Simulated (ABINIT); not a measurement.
## Optical response of AgI

Wanted: where AgI starts to absorb, how strongly, and its refractive index. The cell comes from an older database entry, whose edges can differ from later determinations, mostly by under a per cent.

Main program and level: ABINIT 10.8.3; DFT, PBE, plane waves with norm-conserving potentials (PseudoDojo 0.4.1), scalar-relativistic, independent-particle linear optical response without local fields.

The database entry behind the starting cell differs from later determinations by our own check (about 0.3 % short), so it need not match the best structure at ambient conditions.

## (1) The starting structure

The structure is cubic, space group F-43m (No. 216). The conventional cell has a = 6.473 Å, b = 6.473 Å, c = 6.473 Å, α = 90.00°, β = 90.00°, γ = 90.00°. I has 4 Ag at 2.80 Å nearest. Nearest to Ag lie 4 I at 2.80 Å. Farther neighbours and most contacts between anions are not listed.

Structure file:

```cif
data_structure
_symmetry_space_group_name_H-M 'P 1'
_symmetry_Int_Tables_number 1
_cell_length_a 4.5771
_cell_length_b 4.5771
_cell_length_c 4.5771
_cell_angle_alpha 60.000
_cell_angle_beta 60.000
_cell_angle_gamma 60.000
_cell_volume 67.80
loop_
_atom_site_label
_atom_site_type_symbol
_atom_site_fract_x
_atom_site_fract_y
_atom_site_fract_z
_atom_site_occupancy
I1 I 0.75000 0.75000 0.75000 1
Ag2 Ag 0.00000 0.00000 0.00000 1
```

## (2) Ground state, bands and velocity matrix elements

The self-consistent density comes first; it also tells whether there is a gap, which decides the occupations and the need for a Drude term.

This step: DFT, PBE, plane waves with norm-conserving potentials (PseudoDojo 0.4.1), scalar-relativistic, ground state, bands at fixed density and velocity matrix elements (ABINIT 10.8.3).

File run.abi:

```
# ground state, bands on a dense mesh, and the derivatives d/dk of the wave functions
ndtset 3

ngkpt1 6 6 6
shiftk1 0.0 0.0 0.0
tolvrs1 1.0d-12
nband1 17
prtden1 1

iscf2 -2
getden2 1
ngkpt2 9 9 9
shiftk2 0.0 0.0 0.0
kptopt2 1
nband2 37
nbdbuf2 4
tolwfr2 1.0d-14

optdriver3 8
wfk_task3 "wfk_ddk"
prtevk3 1
getwfk3 2
getden3 1
iscf3 -2
ngkpt3 9 9 9
shiftk3 0.0 0.0 0.0
kptopt3 1
nband3 37

nshiftk 1
occopt 3
tsmear 0.001837
ecut 45.0
nstep 80
iomode 3
chksymbreak 0
chkprim 0
chksymtnons 0
acell 3*1.0 Angstrom
rprim
  0.000000000000 3.236500000000 3.236500000000
  3.236500000000 0.000000000000 3.236500000000
  3.236500000000 3.236500000000 0.000000000000
natom 2
ntypat 2
znucl 53 47
typat 1 2
xred
  0.750000000000 0.750000000000 0.750000000000
  0.000000000000 0.000000000000 0.000000000000
pseudos "I.upf, Ag.upf"
```

Launch:

```console
> mpirun -n 4 abinit run.abi
```

Numbers of over 12 decimals in the logs are rounded to 6 here.

What it wrote:

```text
DATASET    1 : space group F-4 3 m (#216); Bravais cF (face-center cubic)
 DATASET    2 : space group F-4 3 m (#216); Bravais cF (face-center cubic)
 DATASET    3 : space group F-4 3 m (#216); Bravais cF (face-center cubic)
            ngfft          54      54      54
                         0.11111    0.11111    0.05556    0.02778    0.11111    0.05556
                         0.01389    0.11111    0.11111    0.05556
                         0.03292    0.03292    0.03292    0.03292    0.03292    0.03292
                         0.01646    0.00823    0.03292    0.03292    0.03292    0.03292
                         0.01646    0.00823    0.03292    0.03292    0.01646    0.00823
                         0.01646    0.03292    0.06584    0.06584    0.03292    0.06584
                         0.06584    0.03292    0.03292    0.03292    0.03292
                         0.03292    0.03292    0.03292    0.03292    0.03292    0.03292
                         0.01646    0.00823    0.03292    0.03292    0.03292    0.03292
                         0.01646    0.00823    0.03292    0.03292    0.01646    0.00823
                         0.01646    0.03292    0.06584    0.06584    0.03292    0.06584
                         0.06584    0.03292    0.03292    0.03292    0.03292
== DATASET  1 ==================================================================
 Real(R)+Recip(G) space primitive vectors, cartesian coordinates (Bohr,Bohr^-1):
 R(1)=  0.0000000  6.1160986  6.1160986  G(1)= -0.0817515  0.0817515  0.0817515
 R(2)=  6.1160986  0.0000000  6.1160986  G(2)=  0.0817515 -0.0817515  0.0817515
 R(3)=  6.1160986  6.1160986  0.0000000  G(3)=  0.0817515  0.0817515 -0.0817515
 Unit cell volume ucvol=  4.5756567E+02 bohr^3
 Angles (23,13,12)=  6.00000000E+01  6.00000000E+01  6.00000000E+01 degrees
 getcut: wavevector=  0.0000  0.0000  0.0000  ngfft=  54  54  54
     iter   Etot(hartree)      deltaE(h)  residm     vres2
 ETOT  1  -167.35763136183    -1.674E+02 1.395E-01 1.136E+03
 ETOT  2  -167.76156777058    -4.039E-01 9.737E-03 1.941E+03
 ETOT  3  -167.95866186068    -1.971E-01 3.247E-03 1.893E+02
 ETOT  4  -167.96774606681    -9.084E-03 1.201E-03 7.781E+01
 ETOT  5  -167.97478660181    -7.041E-03 3.791E-04 8.019E-02
 ETOT  6  -167.97477741359     9.188E-06 1.615E-04 1.660E-01
 ETOT  7  -167.97478877890    -1.137E-05 2.165E-05 3.589E-02
 ETOT  8  -167.97479209353    -3.315E-06 1.073E-05 3.489E-05
 ETOT  9  -167.97479209478    -1.256E-09 1.539E-06 2.070E-05
 ETOT 10  -167.97479209634    -1.564E-09 7.793E-07 2.714E-07
 ETOT 11  -167.97479209636    -1.504E-11 1.082E-07 5.004E-09
 ETOT 12  -167.97479209635     5.286E-12 5.795E-08 1.317E-09
 ETOT 13  -167.97479209636    -8.669E-12 7.685E-09 3.987E-12
 ETOT 14  -167.97479209635     1.486E-11 4.338E-09 4.957E-14
 At SCF step   14       vres2   =  4.96E-14 < tolvrs=  1.00E-12 =>converged.
 Cartesian components of stress tensor (hartree/bohr^3)
  sigma(1 1)= -7.87769026E-05  sigma(3 2)=  0.00000000E+00
  sigma(2 2)= -7.87769026E-05  sigma(3 1)=  0.00000000E+00
  sigma(3 3)= -7.87769026E-05  sigma(2 1)=  0.00000000E+00
 Mean square residual over all n,k,spin=   16.010E-12; max=  43.376E-10
 Fermi (or HOMO) energy (hartree) =   0.13588   Average Vxc (hartree)=  -0.31692
 Eigenvalues (hartree) for nkpt=  16  k points:
 kpt#   1, nband= 17, wtk=  0.00463, kpt=  0.0000  0.0000  0.0000 (reduced coord)
  -3.22024   -1.87928   -1.87928   -1.87928   -0.36296   -0.04692   -0.04692   -0.04692
  -0.00390   -0.00390    0.11017    0.11017    0.11017    0.15936    0.32173    0.32173
   2.00000    2.00000    2.00000    2.00000    2.00000    2.00000    2.00000    2.00000
   2.00000    2.00000    2.00000    2.00000    2.00000    0.00001    0.00000    0.00000
kinetic             :  5.63625306070240E+01
hartree             :  6.21541992563255E+01
xc                  : -2.71623512280526E+01
Ewald energy        : -8.55573361828012E+01
psp_core            :  2.65521365450416E+00
local_psp           : -1.76391701715677E+02
non_local_psp       : -3.53464862711430E-02
internal            : -1.67974792094948E+02
'-kT*entropy'       : -1.40053628004257E-09
total_energy        : -1.67974792096348E+02
total_energy_eV     : -4.57082694732209E+03
 Cartesian components of stress tensor (hartree/bohr^3)
  sigma(1 1)= -7.87769026E-05  sigma(3 2)=  0.00000000E+00
  sigma(2 2)= -7.87769026E-05  sigma(3 1)=  0.00000000E+00
  sigma(3 3)= -7.87769026E-05  sigma(2 1)=  0.00000000E+00
-Cartesian components of stress tensor (GPa)         [Pressure=  2.3177E+00 GPa]
== DATASET  2 ==================================================================
 Real(R)+Recip(G) space primitive vectors, cartesian coordinates (Bohr,Bohr^-1):
 R(1)=  0.0000000  6.1160986  6.1160986  G(1)= -0.0817515  0.0817515  0.0817515
 R(2)=  6.1160986  0.0000000  6.1160986  G(2)=  0.0817515 -0.0817515  0.0817515
 R(3)=  6.1160986  6.1160986  0.0000000  G(3)=  0.0817515  0.0817515 -0.0817515
 Unit cell volume ucvol=  4.5756567E+02 bohr^3
 Angles (23,13,12)=  6.00000000E+01  6.00000000E+01  6.00000000E+01 degrees
 getcut: wavevector=  0.0000  0.0000  0.0000  ngfft=  54  54  54
 Mean square residual over all n,k,spin=   44.438E-16; max=  99.984E-16
 Eigenvalues (hartree) for nkpt=  35  k points:
 kpt#   1, nband= 37, wtk=  0.00137, kpt=  0.0000  0.0000  0.0000 (reduced coord)
  -3.22024   -1.87928   -1.87928   -1.87928   -0.36296   -0.04692   -0.04692   -0.04692
  -0.00390   -0.00390    0.11017    0.11017    0.11017    0.15936    0.32173    0.32173
   0.32173    0.44338    0.48366    0.48366    0.52205    0.52205    0.52205    0.60451
   0.87856    0.87856    0.87856    0.90413    0.90413    0.90413    0.94922    0.94922
   0.94922    0.99375    0.99375    1.15357    1.21157
== DATASET  3 ==================================================================
            ngfft          54      54      54
                         0.11111    0.11111    0.05556    0.02778    0.11111    0.05556
                         0.01389    0.11111    0.11111    0.05556
                         0.03292    0.03292    0.03292    0.03292    0.03292    0.03292
                         0.01646    0.00823    0.03292    0.03292    0.03292    0.03292
                         0.01646    0.00823    0.03292    0.03292    0.01646    0.00823
                         0.01646    0.03292    0.06584    0.06584    0.03292    0.06584
                         0.06584    0.03292    0.03292    0.03292    0.03292
                         0.03292    0.03292    0.03292    0.03292    0.03292    0.03292
                         0.01646    0.00823    0.03292    0.03292    0.03292    0.03292
                         0.01646    0.00823    0.03292    0.03292    0.01646    0.00823
                         0.01646    0.03292    0.06584    0.06584    0.03292    0.06584
                         0.06584    0.03292    0.03292    0.03292    0.03292
[shortened to cell, iterations, levels, energies and stress; the echo of variables, forces, comments, warnings and credits are left out]
```

The job ended after 2.1 min (4 MPI ranks of Intel Xeon at 2.70GHz, shared host; peak memory 0.14 GiB; 8.2 min of CPU time).

Read-outs, printed or worked out from the files:

| Item | Value |
| --- | --- |
| total energy | -168.0 Ha |
| gap on the k-mesh | 1.339 eV |
| direct gap on the mesh | 1.339 eV |

There is a gap, 1.34 eV on this mesh (points off the mesh can give less), so no carriers' term is needed.

## (3) Optical response

With the density converged, the vertical transitions are summed over the zone.

This step: DFT, PBE, plane waves with norm-conserving potentials (PseudoDojo 0.4.1), scalar-relativistic, independent-particle linear optical response without local fields (ABINIT 10.8.3).

File optic.abi:

```
&FILES
 ddkfile_1 = 'runo_DS3_1_EVK.nc',
 ddkfile_2 = 'runo_DS3_2_EVK.nc',
 ddkfile_3 = 'runo_DS3_3_EVK.nc',
 wfkfile = 'runo_DS2_WFK.nc'
/
&PARAMETERS
 broadening = 0.001470,
 domega = 0.0014700,
 maxomega = 0.58799,
 scissor = 0.0,
 tolerance = 0.002,
 nband_sum = 33
/
&COMPUTATIONS
 num_lin_comp = 1,
 lin_comp = 11,
 num_nonlin_comp = 0,
 num_linel_comp = 0,
 num_nonlin2_comp = 0
/
```

Launch:

```console
> optic optic.abi
```

What it wrote:

```text

 OPTIC has originally been developed by
 S. Sharma, J. K. Dewhurst and C. Ambrosch-Draxl, Phys. Rev. B 67, 165332 (2003), and
 S. Sharma and C. Ambrosch-Draxl, Physica Scripta T 109 (2004).

 rprimd(bohr)      =   0.00000   6.11610   6.11610
                       6.11610   0.00000   6.11610
                       6.11610   6.11610   0.00000
 natom             =       2
 nkpt,mband        =      35      37
 ecut              =  45.00000 Ha
 newocc: new Fermi energy is       0.135970 , with nelect=     26.000000, Number of bisection calls: 19
 Fermi level: 3.6999  (eV)

 fermie            =   0.13597 Ha   3.69994 eV
 Scissor shift     =   0.00000 Ha
 Tolerance on closeness to singularities     =   0.00200 Ha
 Smearing factor      =   0.00147 Ha
 Will use the antiresonant approximation (meaning that the antiresonant terms are neglected)
 Will not perform the bands decomposition
 linear coeffs to be calculated :
 11
 non-linear coeffs to be calculated :

 electronic part of electro-optic coeffs to be calculated :

 non-linear coeffs (V2) to be calculated :

 linear optic matrix elements will be printed :0
 optic : Call pmat2cart
 No scissor shift to be applied. Returning to main optic routine.
 optic : Call linopt
  linopt            1           1
 calculated the component:           1           1   of dielectric function
  with broadening:         (0.000000,1.46999999999999995E-003)
 and scissors shift:   0.000000
 energy window:   116.206873      eV   4.270524      Ha
 optic : Call nlinopt
 optic : Call linelop
 optic : Call nonlinopt

================================================================================

 Calculation completed.
-
program: optic
version: 10.8.3
start_datetime:
end_datetime:
overall_cpu_time:           0.2
overall_wall_time:           0.2
mpi_procs: 1
omp_threads: 1
...
```

Elapsed: 0.85 s, on 1 thread; peak memory 0.05 GiB.

Read-outs, printed or worked out from the files:

* electronic dielectric constant ε∞, mean over x, y and z (by symmetry where fewer were run): 5.688

The Im ε, E ∥ x has structure finer than the step of the table below, so its rows give means over 0.5 eV, whole bins alone (the curve runs from 0.0400 to 15.9 eV). Peaks (eV: height): 4.72: 7.88, 5.56: 11.9, 6.48: 9.17, 6.64: 11.7, 6.92: 10.2, 7.28: 8.32, 7.80: 7.47.

Sum at mesh points, not converged in k; values under the direct gap are tails of Lorentzian lines. Im ε, E ∥ x against photon energy; means over each step:

| photon energy (eV) | Im ε, E ∥ x |
| --- | --- |
| 0.5 | 0.0157 |
| 1.0 | 0.111 |
| 1.5 | 0.674 |
| 2.0 | 1.33 |
| 2.5 | 1.27 |
| 3.0 | 2.15 |
| 3.5 | 2.84 |
| 4.0 | 4.37 |
| 4.5 | 3.01 |
| 5.0 | 3.79 |
| 5.5 | 8.14 |
| 6.0 | 6.21 |
| 6.5 | 8.09 |
| 7.0 | 7.48 |
| 7.5 | 5.95 |
| 8.0 | 4.96 |
| 8.5 | 3.13 |
| 9.0 | 2.06 |
| 9.5 | 2.87 |
| 10.0 | 1.86 |
| 10.5 | 2.07 |
| 11.0 | 1.37 |
| 11.5 | 1.08 |
| 12.0 | 1.07 |
| 12.5 | 0.945 |
| 13.0 | 0.839 |
| 13.5 | 0.891 |
| 14.0 | 0.907 |
| 14.5 | 1.11 |
| 15.0 | 1.22 |
| 15.5 | 0.932 |

The reflectivity at normal incidence, E ∥ x has structure finer than the step of the table below, so its rows give means over 0.5 eV, whole bins alone (the curve runs from 0.0400 to 15.9 eV). Peaks (eV: height): 5.56: 43.5, 7.00: 48.6, 7.28: 43.3, 7.52: 44.3, 8.16: 54.5, 8.52: 48.7, 9.76: 50.3.

Sum at mesh points, not converged in k. The reflectivity at normal incidence, E ∥ x by photon energy; means over each step:

photon energy (eV), reflectivity at normal incidence, E ∥ x (%) and a bar from the least value:
```
      0.5       17.0 #####
      1.0       18.4 ######
      1.5       18.2 ######
      2.0       19.6 #######
      2.5       19.6 #######
      3.0       22.1 #########
      3.5       22.1 #########
      4.0       22.6 ##########
      4.5       21.9 #########
      5.0       24.1 ###########
      5.5       33.8 ###################
      6.0       27.7 ##############
      6.5       33.1 ##################
      7.0       38.8 #######################
      7.5       37.3 ######################
      8.0       47.2 ##############################
      8.5       42.0 ##########################
      9.0       33.7 ###################
      9.5       29.7 ################
     10.0       33.2 ##################
     10.5       32.2 ##################
     11.0       34.2 ###################
     11.5       32.3 ##################
     12.0       25.0 ############
     12.5       19.1 #######
     13.0       18.1 ######
     13.5       11.3 
     14.0       10.7 
     14.5       10.8 
     15.0       14.0 ###
     15.5       19.6 #######
```

The loss function −Im 1/ε at q → 0, E ∥ x has structure finer than the step of the table below, so its rows give means over 0.5 eV, whole bins alone (the curve runs from 0.0400 to 15.9 eV). Peaks (eV: height): 11.60: 1.13, 12.28: 1.34, 12.52: 1.23, 12.88: 1.21, 13.00: 1.40, 13.24: 1.49, 15.76: 1.41.

Sum at mesh points, not converged in k; values under the direct gap are tails of Lorentzian lines. Table of loss function −Im 1/ε at q → 0, E ∥ x by energy loss; means over each step:

| energy loss (eV) | loss function −Im 1/ε at q → 0, E ∥ x |
| --- | --- |
| 0.5 | 4.6e-4 |
| 1.0 | 0.00259 |
| 1.5 | 0.0182 |
| 2.0 | 0.0324 |
| 2.5 | 0.0297 |
| 3.0 | 0.0384 |
| 3.5 | 0.0570 |
| 4.0 | 0.100 |
| 4.5 | 0.0586 |
| 5.0 | 0.0648 |
| 5.5 | 0.0944 |
| 6.0 | 0.123 |
| 6.5 | 0.0979 |
| 7.0 | 0.135 |
| 7.5 | 0.167 |
| 8.0 | 0.159 |
| 8.5 | 0.240 |
| 9.0 | 0.399 |
| 9.5 | 0.330 |
| 10.0 | 0.439 |
| 10.5 | 0.410 |
| 11.0 | 0.562 |
| 11.5 | 0.749 |
| 12.0 | 0.871 |
| 12.5 | 1.05 |
| 13.0 | 1.19 |
| 13.5 | 1.04 |
| 14.0 | 0.999 |
| 14.5 | 0.799 |
| 15.0 | 0.788 |
| 15.5 | 1.09 |

At chosen wavelengths:

| wavelength (nm) | n | k | R (%) | 1/α |
| --- | --- | --- | --- | --- |
| 1550 | 2.44 | 0.007 | 17.5 | 19 µm |
| 1064 | 2.56 | 0.035 | 19.3 | 2.4 µm |
| 532 | 2.40 | 0.321 | 17.8 | 132 nm |
| 405 | 2.88 | 0.324 | 24.0 | 99 nm |
| 308 | 2.21 | 1.131 | 23.7 | 22 nm |
| 248 | 2.34 | 0.662 | 19.3 | 30 nm |
| 193 | 2.64 | 1.124 | 27.2 | 14 nm |

Below the direct gap, k and the depth come from the tails of the Lorentzian lines, not from transitions.

Rows near the edge hang on the gap, which this functional as a rule makes too small, and phonon-assisted absorption is left out.

## (4) Outcome

```json
{
 "electronic dielectric constant ε∞, mean over x, y and z (by symmetry where fewer were run) (independent particles)": "5.69"
}
```

**Reading.** At this level (PBE, independent particles) AgI has ε∞ = 5.69 and n = 2.44 at 1550 nm. On the mesh the gap is 1.34 eV and the least direct gap 1.34 eV. Excitons and phonon-assisted transitions are missing, and so are local fields; PBE gaps are as a rule too small, which pulls the onset down and ε∞ up. Spin-orbit coupling is left out although heavy atoms are present. The sum runs over mesh points 0.19 Å⁻¹ apart with no interpolation, so peaks are partly noise of the mesh and static values carry its error.

[Logs are printed without paths, hosts, clocks, repeated set-up lines and the standing remarks that a program may print on its own settings, such as how far it seeks lower states.]

[Hosts, paths, dates, database ids (printed as entryN), source tags and the programs' standing remarks are cut or masked in the printed files.]
